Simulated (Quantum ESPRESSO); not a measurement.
**AlN (P6_3mc): modes at Γ and the response to a field**

Aim: the zone-centre modes of AlN (P6_3mc).

Program: Quantum ESPRESSO 7.5. Level of theory: DFT LDA, scalar-relativistic, plane waves, PseudoDojo norm-conserving pseudopotentials. Results are calculated unless marked as measured.

Experimental background.

“Electronic structure and chemical bonding anisotropy investigation of wurtzite AlN” (2011, arxiv:1112.6088) quotes from earlier work for AlN, wurtzite (literature value): lattice constant a (a lattice parameter, reported experimental value) 3.111 Å [Literature experimental value cited in the paper's theory part].

“Structural, Surface and Optical Studies of m- and c-Face AlN Crystals Grown by Physical Vapor Transport Method” (2023, pmc:10004678) reports for AlN, wurtzite, by micro-Raman, 532 nm excitation (m-face PVT-grown bulk crystal, 300 K): Raman mode (E2(low)) about 247.6 cm⁻¹; Raman mode (A1(TO)) about 610.4 cm⁻¹ [m-face sample; 325 nm excitation gives 609.2 cm-1]; Raman mode (E2(high)) about 656.1 cm⁻¹ [stress-sensitive mode; residual stress in the crystal is evaluated from it]; Raman mode (E1(TO)) about 669.1 cm⁻¹.

This is a report of a sequence of runs, with most program output left out.

The database entry behind the starting cell differs from later determinations by our own check (inner coordinate u about 0.002 short), so it need not match the best structure at ambient conditions.

**1. Starting point**

The structure is hexagonal, space group P6_3mc (No. 186). The conventional cell has a = 3.113 Å, b = 3.113 Å, c = 4.981 Å, α = 90.00°, β = 90.00°, γ = 120.00°. Nearest to Al lie 4 N at 1.89 Å. N has 4 Al at 1.89 Å nearest. Farther neighbours and most contacts between anions are not listed.

Coordinates:

```cif
data_structure
_symmetry_space_group_name_H-M 'P6_3mc'
_symmetry_Int_Tables_number 186
_cell_length_a 3.1130
_cell_length_b 3.1130
_cell_length_c 4.9810
_cell_angle_alpha 90.000
_cell_angle_beta 90.000
_cell_angle_gamma 120.000
_cell_volume 41.80
loop_
_atom_site_label
_atom_site_type_symbol
_atom_site_symmetry_multiplicity
_atom_site_Wyckoff_symbol
_atom_site_fract_x
_atom_site_fract_y
_atom_site_fract_z
_atom_site_occupancy
Al1 Al 2 b 0.33333 0.66667 0.00000 1
N1 N 2 b 0.33333 0.66667 0.38000 1
```

**2. A probe with smearing**

A cheap run with smearing and empty bands tells whether the crystal has a gap, which decides between fixed occupations and smearing later on.

File probe.in:

```
 &control
    calculation='scf',
    prefix='x',
    outdir='./tmp',
    pseudo_dir='./pseudo',
    tprnfor=.true.,
    tstress=.true.,
    verbosity='high',
 /
 &system
    ibrav=0,
    nat=4,
    ntyp=2,
    ecutwfc=92.0,
    occupations='smearing',
    smearing='gaussian',
    degauss=0.01,
 /
 &electrons
    conv_thr=1.0d-07,
    mixing_beta=0.7,
    electron_maxstep=100,
 /
ATOMIC_SPECIES
 Al     26.9815  Al.upf
 N      14.0070  N.upf
CELL_PARAMETERS angstrom
     3.113000000    0.000000000    0.000000000
    -1.556500000    2.695937080    0.000000000
     0.000000000    0.000000000    4.981000000
ATOMIC_POSITIONS crystal
 Al     0.333333330   0.666666670   0.000000000
 Al     0.666666670   0.333333330   0.500000000
 N      0.333333330   0.666666670   0.380000000
 N      0.666666670   0.333333330   0.880000000
K_POINTS automatic
 6 6 4 0 0 0
```

The run is started by

```bash
$ OMP_NUM_THREADS=1 mpirun -n 4 pw.x -nk 4 -in probe.in > probe.out
```

It took 4.6 s on 4 MPI ranks of Arm Neoverse V2, shared host.

This step gave:

```
volume per atom   : 10.45 Å³
pressure          : -5.881 GPa
gap on the k-mesh : 4.256 eV
```

A gap of 4.3 eV opens on this mesh, so the crystal is taken as an insulator; the start stands at -5.9 GPa.

**3. Relaxing the cell and atoms**

The relaxation runs at a cutoff a fifth above that of the response, since stress converges more slowly with the basis than frequencies do. Forces and stress are brought to rest with tight thresholds.

File relax.in:

```
 &control
    calculation='vc-relax',
    prefix='x',
    outdir='./tmp',
    pseudo_dir='./pseudo',
    tprnfor=.true.,
    tstress=.true.,
    forc_conv_thr=2.0d-05,
    etot_conv_thr=1.0d-07,
    nstep=40,
 /
 &system
    ibrav=0,
    nat=4,
    ntyp=2,
    ecutwfc=110,
    occupations='fixed',
    nbnd=10,
 /
 &electrons
    conv_thr=1.0d-11,
    mixing_beta=0.7,
    electron_maxstep=100,
 /
 &ions
 /
 &cell
    press_conv_thr=0.2,
 /
ATOMIC_SPECIES
 Al     26.9815  Al.upf
 N      14.0070  N.upf
CELL_PARAMETERS angstrom
     3.113000000    0.000000000    0.000000000
    -1.556500000    2.695937080    0.000000000
     0.000000000    0.000000000    4.981000000
ATOMIC_POSITIONS crystal
 Al     0.333333330   0.666666670   0.000000000
 Al     0.666666670   0.333333330   0.500000000
 N      0.333333330   0.666666670   0.380000000
 N      0.666666670   0.333333330   0.880000000
K_POINTS automatic
 9 9 4 0 0 0
```

The run is started by

```bash
$ OMP_NUM_THREADS=1 mpirun -n 4 pw.x -nk 4 -in relax.in > relax.out
```

Wall time 49 s (4 MPI ranks).

The steps of the relaxation:

| step | energy less that of the first step (eV) | largest force (eV/Å) | pressure (GPa) | volume (Å³) |
| --- | --- | --- | --- | --- |
| 1 | 0.0000 | 0.1141 | -5.86 | 41.80 |
| 2 | -0.0238 | 0.0332 | 0.13 | 40.57 |
| 3 | -0.0239 | 0.0234 | 0.00 | 40.59 |
| 4 | -0.0240 | 0.0117 | -0.03 | 40.59 |
| 5 | -0.0241 | 0.0000 | -0.01 | 40.58 |
| 6 | -0.0241 | 0.0001 | 0.00 | 40.58 |
| 7 | -0.0239 | 0.0002 | 0.00 | 40.58 |

| conventional cell, symmetrised | before | after | change |
| --- | --- | --- | --- |
| a (Å) | 3.113 | 3.082 | -1.0 % |
| b (Å) | 3.113 | 3.082 | -1.0 % |
| c (Å) | 4.981 | 4.933 | -1.0 % |
| volume (Å³/atom) | 10.45 | 10.15 | -2.9 % |

The last row of the table of steps is pw.x's closing run on a basis chosen anew for the final cell, so its energy can jump.

Read from the output:

```
volume per atom   : 10.15 Å³
pressure          : 0 GPa
gap on the k-mesh : 4.493 eV
```

The volume changes by -2.9 % from the cell with which this run began.

**4. Ground state**

Perturbation theory inherits every error of the wavefunctions, so the threshold is set near the limit of the arithmetic. With a gap, occupations are fixed, which also allows the response to an electric field.

File scf.in:

```
 &control
    calculation='scf',
    prefix='x',
    outdir='./tmp',
    pseudo_dir='./pseudo',
    tprnfor=.true.,
    tstress=.true.,
 /
 &system
    ibrav=0,
    nat=4,
    ntyp=2,
    ecutwfc=92.0,
    occupations='fixed',
    nbnd=10,
 /
 &electrons
    conv_thr=1.0d-12,
    mixing_beta=0.7,
    electron_maxstep=100,
 /
ATOMIC_SPECIES
 Al     26.9815  Al.upf
 N      14.0070  N.upf
CELL_PARAMETERS angstrom
     3.082029051    0.000000000    0.000000000
    -1.541014525    2.669115453    0.000000000
     0.000000000    0.000000000    4.933283222
ATOMIC_POSITIONS crystal
 Al     0.333333333   0.666666667  -0.000975690
 Al     0.666666667   0.333333333   0.499024310
 N      0.333333333   0.666666667   0.380975690
 N      0.666666667   0.333333333   0.880975690
K_POINTS automatic
 9 9 4 0 0 0
```

The run is started by

```bash
$ OMP_NUM_THREADS=1 mpirun -n 4 pw.x -nk 4 -in scf.in > scf.out
```

The job ended after 9.5 s (4 MPI ranks).

Numbers from this step:

* pressure: 0.01700 GPa

The cell stands at 0.017 GPa, close enough for phonons.

**5. Linear response at Γ**

At q = 0 one unit cell holds all displacements; symmetry groups them into irreducible representations that are solved one by one. The response to a field gives ε∞ and the Born charges, which polar modes need.

File ph.in:

```
phonons
 &inputph
    prefix='x',
    outdir='./tmp',
    fildyn='g.dyn',
    tr2_ph=1.0d-18,
    epsil=.true.,
 /
0.000000000000 0.000000000000 0.000000000000
```

The run is started by

```bash
$ OMP_NUM_THREADS=1 mpirun -n 4 ph.x -nk 4 -in ph.in > ph.out
```

Run time: 2.6 min. Hardware: 4 MPI ranks.

Read from the output:

```yaml
miss_of_the_charge_sum_rule: 0.002600 e
largest_acoustic_frequency_at_the_zone_centre_before_the_sum_rule: -0.74 cm⁻¹
highest_optical_zone_centre_mode_no_lo_to_term: 735.9 cm⁻¹
lowest_optical_zone_centre_mode: 241.6 cm⁻¹
mean_high_frequency_dielectric_constant: 4.419
largest_born_charge_in_size_third_of_the_trace: 2.562 e
```

Born charge (rows field, columns displacement), before the sum rule (e), principal values of the symmetric part by kind of site:

| atom | atoms with these values | low | middle | high | mean |
| --- | --- | --- | --- | --- | --- |
| Al1 | 2 | 2.51 | 2.51 | 2.67 | 2.56 |
| N3 | 2 | -2.67 | -2.51 | -2.51 | -2.56 |

In full for N3:

```
-2.51  0.00  0.00
 0.00 -2.51  0.00
 0.00  0.00 -2.67
```

High-frequency dielectric tensor:

```
4.35 0.00 0.00
0.00 4.35 0.00
0.00 0.00 4.56
```

The acoustic modes at Γ come out as far as 0.7 cm⁻¹ from zero, where they should vanish, a small numerical error; the Born charges miss their sum rule by 0.0026 e, which is good.

**6. Modes with the sum rule**

A rigid shift of the crystal must cost nothing, but grids and finite bases break this; the acoustic sum rule is imposed before the matrix is diagonalised again. With Born charges the intensities follow, and the static dielectric tensor.

File dynmat.in:

```
 &input
    fildyn='g.dyn',
    asr='crystal',
    fileig='dynmat.eig',
    lperm=.true.,
 /
```

The run is started by

```bash
$ dynmat.x -in dynmat.in > dynmat.out
```

The job ended after 0.45 s (1 thread).

Numbers from this step:

```yaml
mean_static_dielectric_constant: 8.378
```

Unit eigenvectors of the mass-weighted matrix after the sum rule; no LO-TO term. The modes at Γ (shares of kinetic energy by element, %):

| mode | frequency (cm⁻¹) | symmetry | Al % | N % |
| --- | --- | --- | --- | --- |
| 1 | 0.0 | acoustic | 66 | 34 |
| 2 | 0.0 | acoustic | 66 | 34 |
| 3 | 0.0 | acoustic | 66 | 34 |
| 4 | 241.6 | E2 | 71 | 29 |
| 5 | 241.6 | E2 | 71 | 29 |
| 6 | 554.8 | B1 | 100 | 0 |
| 7 | 625.4 | A1 | 34 | 66 |
| 8 | 672.8 | E2 | 29 | 71 |
| 9 | 672.8 | E2 | 29 | 71 |
| 10 | 683.5 | E1 | 34 | 66 |
| 11 | 683.5 | E1 | 34 | 66 |
| 12 | 735.9 | B1 | 0 | 100 |

Displacements in mode 4 (241.6 cm⁻¹), the largest set to 1:
```
Al1 -0.52  1.00  0.00
Al2  0.52 -1.00  0.00
N3   0.46 -0.89  0.00
N4  -0.46  0.89  0.00
```

Displacements in mode 12 (735.9 cm⁻¹), the largest set to 1:
```
Al1  0.00  0.00  0.00
Al2  0.00  0.00  0.00
N3   0.00  0.00  1.00
N4   0.00  0.00 -1.00
```

Degenerate modes summed, no LO-TO term. Lines of the infrared spectrum (strongest = 100):

| position (cm⁻¹) | lines merged | label | IR intensity, relative |
| --- | --- | --- | --- |
| 242 | 2 | E2 | 0.0 |
| 555 | 1 | B1 | 0.0 |
| 625 | 1 | A1 | 57 |
| 673 | 2 | E2 | 0.0 |
| 684 | 2 | E1 | 100 |
| 736 | 1 | B1 | 0.0 |

Static dielectric tensor (ions relaxed, fixed cell):

```
7.89 0.00 0.00
0.00 7.89 0.00
0.00 0.00 9.36
```

The rule moves no optical mode by more than 0.1 cm⁻¹.

**7. Modes along a direction of q (1 0 0)**

A longitudinal polar mode sets up a macroscopic field that stiffens it; the term hangs on the direction from which q goes to zero.

File dynmat.in:

```
 &input
    fildyn='g.dyn',
    asr='crystal',
    fileig='dynmat.eig',
    q(1)=1.0,
    q(2)=0.0,
    q(3)=0.0,
 /
```

The run is started by

```bash
$ dynmat.x -in dynmat.in > dynmat.out
```

The job ended after 0.45 s (1 thread).

This step gave:

| Property | Result |
| --- | --- |
| highest mode moved by the LO-TO term | 920.8 cm⁻¹ |

Zone-centre frequencies as printed; negative means imaginary. Modes:

| mode | frequency (cm⁻¹) |
| --- | --- |
| 1 | 0 |
| 2 | 0 |
| 3 | 0 |
| 4 | 241.6 |
| 5 | 241.6 |
| 6 | 554.8 |
| 7 | 625.4 |
| 8 | 672.9 |
| 9 | 672.9 |
| 10 | 683.5 |
| 11 | 735.9 |
| 12 | 920.8 |

The field moves one mode, from 684 to 921 cm⁻¹; the others stay.

**8. The LO-TO splitting (0 0 1)**

File dynmat.in:

```
 &input
    fildyn='g.dyn',
    asr='crystal',
    fileig='dynmat.eig',
    q(1)=0.0,
    q(2)=0.0,
    q(3)=1.0,
 /
```

The run is started by

```bash
$ dynmat.x -in dynmat.in > dynmat.out
```

It took 0.45 s on 1 thread.

Numbers from this step:

| Property | Result |
| --- | --- |
| highest mode moved by the LO-TO term | 895.5 cm⁻¹ |

Zone-centre frequencies as printed; negative means imaginary. Modes:

| mode | frequency (cm⁻¹) |
| --- | --- |
| 1 | 0 |
| 2 | 0 |
| 3 | 0 |
| 4 | 241.6 |
| 5 | 241.6 |
| 6 | 554.8 |
| 7 | 672.9 |
| 8 | 672.9 |
| 9 | 683.5 |
| 10 | 683.5 |
| 11 | 735.9 |
| 12 | 895.5 |

The field moves one mode, from 625 to 896 cm⁻¹; the others stay.

**9. Modes along a direction of q (1 1 1)**

File dynmat.in:

```
 &input
    fildyn='g.dyn',
    asr='crystal',
    fileig='dynmat.eig',
    q(1)=1.0,
    q(2)=1.0,
    q(3)=1.0,
 /
```

The run is started by

```bash
$ dynmat.x -in dynmat.in > dynmat.out
```

Run time: 0.45 s. Hardware: 1 thread.

Numbers from this step:

| Quantity | Value |
| --- | --- |
| highest mode moved by the LO-TO term | 913.2 cm⁻¹ |

Zone-centre frequencies as printed; negative means imaginary. Modes:

| mode | frequency (cm⁻¹) |
| --- | --- |
| 1 | 0 |
| 2 | 0 |
| 3 | 0 |
| 4 | 241.6 |
| 5 | 241.6 |
| 6 | 554.8 |
| 7 | 644.5 |
| 8 | 672.9 |
| 9 | 672.9 |
| 10 | 683.5 |
| 11 | 735.9 |
| 12 | 913.2 |

The field moves 2 modes; the highest of them now lies at 913 cm⁻¹, where the highest that moved away lay at 684.

**10. Summary of results**

```
space group after relaxation                                           : P6_3mc
volume per atom                                                        : 10.1 Å³
gap on the k-mesh                                                      : 4.49 eV
highest optical zone-centre mode (no LO-TO term)                       : 735.9 cm⁻¹
lowest optical zone-centre mode                                        : 241.6 cm⁻¹
highest mode moved by the LO-TO term                                   : 920.8 cm⁻¹
mean high-frequency dielectric constant                                : 4.42
largest Born charge in size (third of the trace)                       : 2.56 e
mean static dielectric constant                                        : 8.38
imaginary optical modes at the zone centre (no q mesh in this session) : none
```

What this shows: At the LDA level the optical modes of AlN (P6_3mc) at the zone centre (no LO-TO term) run from 242 to 736 cm⁻¹. Along the directions run, the highest mode that the macroscopic field moves lies at 921 cm⁻¹. Lattice motion raises the mean dielectric constant from 4.419 to 8.378. The Born charge of N is -2.562 e against a formal charge of -3, somewhat under it. Of the 9 optical modes, 4 are Raman active alone, 2 are silent and 3 are both infrared and Raman active. These are harmonic frequencies at zero temperature: anharmonic shifts and linewidths and thermal expansion are left out.

Comparison with the measured values:

```
                   quantity  measured  LDA PseudoDojo norm-conserving, Quantum ESPRESSO
     lattice constant a (Å)     3.111                                    3.082 (-0.9 %)
 Raman mode, E2(low) (cm⁻¹)     247.6                                      242 (-2.4 %)
  Raman mode, A1(TO) (cm⁻¹)     610.4                                      625 (+2.5 %)
Raman mode, E2(high) (cm⁻¹)     656.1                                      673 (+2.5 %)
  Raman mode, E1(TO) (cm⁻¹)     669.1                                      684 (+2.2 %)
```

Measured values from arxiv:1112.6088 (2011) and pmc:10004678 (2023).

Verdict: Measured modes were matched to the nearest mode of that symmetry; at LDA PseudoDojo norm-conserving, Quantum ESPRESSO, 4 of them have a partner, and the computed frequencies miss them by 2.4 % on average (mean signed +1.2 %), which is good agreement. The lattice constant a is off by -0.9 %: fair agreement. The grades are ours: good and fair within 0.7 and 1.5 % for the lattice constant a and 3 and 7 % for the Raman mode. Zero-point motion and thermal expansion (measured at up to 300 K) are not in the computed lattice constants and Raman mode.

[Host names and launcher messages were left out of these logs when they were recorded.]

[Logs are printed without paths, hosts, clocks, repeated set-up lines and the standing remarks that a program may print on its own settings, such as how far it seeks lower states.]

[Hosts, paths, dates, database ids (printed as entryN), source tags and the programs' standing remarks are cut or masked in the printed files.]
